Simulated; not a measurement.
# Spin susceptibility, Knight shift and Korringa relaxation time of ¹¹⁵In in indium metal

To record the nuclear resonance of indium metal, one must know how far the conduction electrons move the line and how long the nuclei need to recover between pulses. Both follow from the spin density that a magnetic field induces at the nucleus. The first attempt at the relaxation constant below contains an error, which is found and corrected further on.

## From spin density to line shift

A uniformly magnetised sphere with magnetisation $m$ has the inner field $\tfrac23\mu_0 m$. A spherical magnetisation $m(r)$ around the nucleus can be built from nested spheres of radius $R$, each with magnetisation $-m'(R)\,dR$. At the centre their fields add to

$$B_{contact}=\tfrac23\mu_0\int_0^\infty[-m'(R)]\,dR=\tfrac23\mu_0\,m(0)=\tfrac23\mu_0\mu_B\,\rho_s(0),$$

where $\rho_s$ is the density of spin-up minus spin-down electrons. The non-spherical part of the density gives a dipole field, which is left out; in this tetragonal metal it makes the shift depend on direction.

The applied field induces a moment $M$ proportional to $B$, so the shift is

$$K=\frac{B_{contact}}{B}=A_{hf}\,\frac{M}{nB},\qquad A_{hf}=\frac{B_{contact}}{M/n}.$$

The core $s$ shells also respond by exchange to the polarised valence electrons, and their field is included in $B_{tot}$.

| quantity | symbol | value | unit | origin |
| --- | --- | --- | --- | --- |
| applied field | $B_1$ | 400 | T | set in the calculation |
| induced spin moment per cell | $M$ | 0.01391 | μB | computed [1] |
| contact field at In from the valence electrons | $B_{val}$ | 3.827 | T | computed [1] |
| the same with the response of the core shells | $B_{tot}$ | 3.869 | T | computed [1] |
| atoms in the cell | $n$ | 1 | – | from the cell |
| g factor of ¹¹⁵In | $g_N$ | 1.2313 | – | tabulated nuclear g factor |
| temperature | $T$ | 77 | K | chosen condition |
| second field | $B_2$ | 800 | T | set in the calculation |

[1] Computed: unnamed code, PBE, k mesh 28×28×28, collinear, uniform Zeeman field on the spins, smearing 0.05 eV, positions as given in the measured cell.

Constants: $N_A$ = 6.0221×10²³ 1/mol; $\mu_B$ = 9.2740×10⁻²⁴ J/T; $\mu_0$ = 1.2566×10⁻⁶ N/A²; $\hbar$ = 1.0546×10⁻³⁴ J s; $k_B$ = 1.3806×10⁻²³ J/K; $g_e$ = 2.0023; $\mu_N$ = 5.0508×10⁻²⁷ J/T; $h$ = 6.6261×10⁻³⁴ J s.

The moment and contact fields are computed values. The starting structure came from the Crystallography Open Database. Fields of hundreds of tesla are a numerical device to make the small response visible.

With $1\ \mathrm{J/T^2}=0.1\ \mathrm{emu}$, the molar spin susceptibility is

$$\chi_s=\frac{N_A\mu_B M}{nB_1}=\frac{0.01391\times9.2740\times10^{-24}\times6.0221\times10^{23}}{1\times400}\times0.1=19.4\times10^{-6}\ \mathrm{emu/mol}.$$

This is the spin part alone. Indium as a whole is weakly diamagnetic, because orbital and core terms outweigh it, so a bulk susceptibility measurement doesn't test it directly.

The hyperfine field per induced Bohr magneton is

$$A_{hf}=\frac{3.869\ \mathrm T}{0.01391\ \mu_B}=278\ \mathrm{T}/\mu_B.$$

It is an average over all the induced moment, including its $p$ part, which has almost no density at the nucleus.

The valence field corresponds to the spin density

$$\rho_s(0)=\frac{3.827}{\tfrac23\times1.2566\times10^{-6}\times9.2740\times10^{-24}\times10^{30}}=0.493\ \text{Å}^{-3},$$

where $10^{30}$ converts m³ to Å³. The total and valence shifts are

$$K=\frac{3.869}{400}\times10^6=9672\ \mathrm{ppm},\qquad K_{val}=\frac{3.827}{400}\times10^6=9568\ \mathrm{ppm}.$$

The core adds only about 100 ppm. Its sign is that of the valence part, whereas polarised $p$ or $d$ electrons usually produce an opposite core field; a response led by the $s$ electrons would explain this, though the numbers here do not prove it.

## First attempt at the relaxation constant

The same contact coupling lets a nucleus and an electron exchange spin. Only electrons within about $k_BT$ of the Fermi level find empty states to scatter into, so $1/T_1\propto K^2T$. The Korringa relation supplies the constant, taken here ready-made:

$$T_1TK^2=\mathcal S=\frac{h}{4\pi k_B}\left(\frac{\gamma_e}{\gamma_n}\right)^2,\qquad \frac{\gamma_e}{\gamma_n}=\frac{g_e\mu_B}{g_N\mu_N}.$$

The ratio is

$$\frac{\gamma_e}{\gamma_n}=\frac{2.0023\times9.2740\times10^{-24}}{1.2313\times5.0508\times10^{-27}}=2986,$$

and hence

$$\mathcal S=\frac{6.6261\times10^{-34}}{4\pi\times1.3806\times10^{-23}}\times2986^2=3.41\times10^{-5}\ \mathrm{s\,K}.$$

## Checking the constant from the density of states

The units are right, but they cannot reveal a wrong pure number. For that, the relation has to be worked out for non-interacting electrons.

Let $D(E)=\sum_k|\psi_k(0)|^2\delta(E-E_k)$ be the density of states at the nucleus for one spin direction. The field shifts the two spin directions by $\mp\tfrac12\gamma_e\hbar B$. If $D$ varies little over this range and over $k_BT$,

$$\rho_s(0)=\int D(E)\left[f(E-\tfrac12\gamma_e\hbar B)-f(E+\tfrac12\gamma_e\hbar B)\right]dE=\gamma_e\hbar B\,D(E_F).$$

Each electron carries the moment $\tfrac12\gamma_e\hbar$, so

$$K=\tfrac13\mu_0\gamma_e^2\hbar^2D(E_F).$$

The contact energy is $C\,\mathbf I\cdot\mathbf S\,\delta(\mathbf r)$ with $C=\tfrac23\mu_0\gamma_e\gamma_n\hbar^2$. Its spin-exchanging part is $\tfrac12C(I_+S_-+I_-S_+)\delta(\mathbf r)$. Apart from the nuclear ladder factor, the golden rule gives the rate

$$W=\frac{2\pi}{\hbar}\frac{C^2}{4}D(E_F)^2\int f(1-f)\,dE.$$

Zeeman energies have been neglected beside $k_BT$. Since $f(1-f)=-k_BT\,df/dE$, the integral is $k_BT$.

For a nuclear spin $I$, the step from $m$ to $m+1$ has the rate $W[I(I+1)-m(m+1)]$. If the levels share one spin temperature, the population difference between neighbours is the same for every pair, and the magnetisation relaxes at

$$\frac1{T_1}=W\,\frac{\sum_m[I(I+1)-m(m+1)]}{\sum_m m^2}=2W=\frac{\pi C^2}{\hbar}D(E_F)^2k_BT.$$

The shift formula gives $CD(E_F)=2K\gamma_n/\gamma_e$. Substitution yields

$$T_1TK^2=\frac{\hbar}{4\pi k_B}\left(\frac{\gamma_e}{\gamma_n}\right)^2.$$

The first attempt had $h$ where the golden rule gives $\hbar$, which makes the constant $2\pi$ times too large. Written with $h$, the prefactor would be $h/(8\pi^2k_B)$. The corrected value is

$$\mathcal S=\frac{1.0546\times10^{-34}}{4\pi\times1.3806\times10^{-23}}\times2986^2=5.42\times10^{-6}\ \mathrm{s\,K}.$$

The valence shift is used for $T_1$, because the relation was derived for direct contact with the conduction electrons:

$$T_1=\frac{\mathcal S}{K_{val}^2T}=\frac{5.42\times10^{-6}}{(9568\times10^{-6})^2\times77}=7.69\times10^{-4}\ \mathrm s.$$

## Is the response linear?

If 400 T is small enough, the total shift also predicts the contact field at 800 T:

$$B_{tot}(B_2)=KB_2=9672\times10^{-6}\times800=7.738\ \mathrm T.$$

| quantity | this estimate | held against | unit | estimate less reference |
| --- | --- | --- | --- | --- |
| contact field at the second field | 7.738 | 7.656 (a) | T | +0.082 (+1.1 %) |

(a) Full calculation: unnamed code, PBE, k mesh 28×28×28, smearing 0.05 eV, self-consistent run at 800 T.

The reference is a self-consistent PBE calculation at the doubled field, not a measurement. The linear estimate is 0.082 T too high, so the response is close to linear but bends slightly downwards.

Reversing the field reverses the response, so the first correction to linearity is cubic in $B$, and the loss in $K$ grows as $B^2$. The loss at 800 T is then four times that at 400 T, and the observed 1.1 % is the difference, three times the loss at 400 T. On this argument the zero-field shift lies only about 0.4 % above the value found here. Two fields cannot show whether the bend is truly cubic.

This test says nothing about errors common to both runs. Contact densities are small differences, sensitive to zone sampling and smearing, and PBE itself may misjudge the induced spin density. Since $T_1\propto K^{-2}$, an error of 10 % in $K$ would change $T_1$ by about 20 % in the opposite direction.

## What the relaxation time leaves out

The computed $K$ contains exchange enhancement, while the Korringa relation assumes independent electrons. Exchange enhances the uniform response more than the average over all wave vectors that governs relaxation. The estimate of about 0.77 ms is therefore too short on this account. Orbital and dipolar coupling to the $p$ electrons opens further relaxation channels and acts the other way.

The single spin temperature is a further restriction. ¹¹⁵In has a quadrupole moment, and the tetragonal surroundings split its resonance. If only one of the split lines is excited, the recovery need not follow a single exponential.

The next calculation should find the exchange-enhanced dynamic spin response at all wave vectors and sum its contact contribution to $1/T_1$. For a simple metal such as indium it should lengthen $T_1$ and leave the uniform shift $K$ unchanged.

Wall times in the study that this comes from, which may hold more runs than are used here (PBE, spin-polarised, In, 1 atom, k-mesh 28×28×28, cutoff 420 eV), all on 2 threads of Arm Neoverse N1, shared host:

| run | wall time |
| --- | --- |
| SCF, fields at the nuclei and DOS | 1.8 min |
| SCF and fields at the nuclei | 91 s |
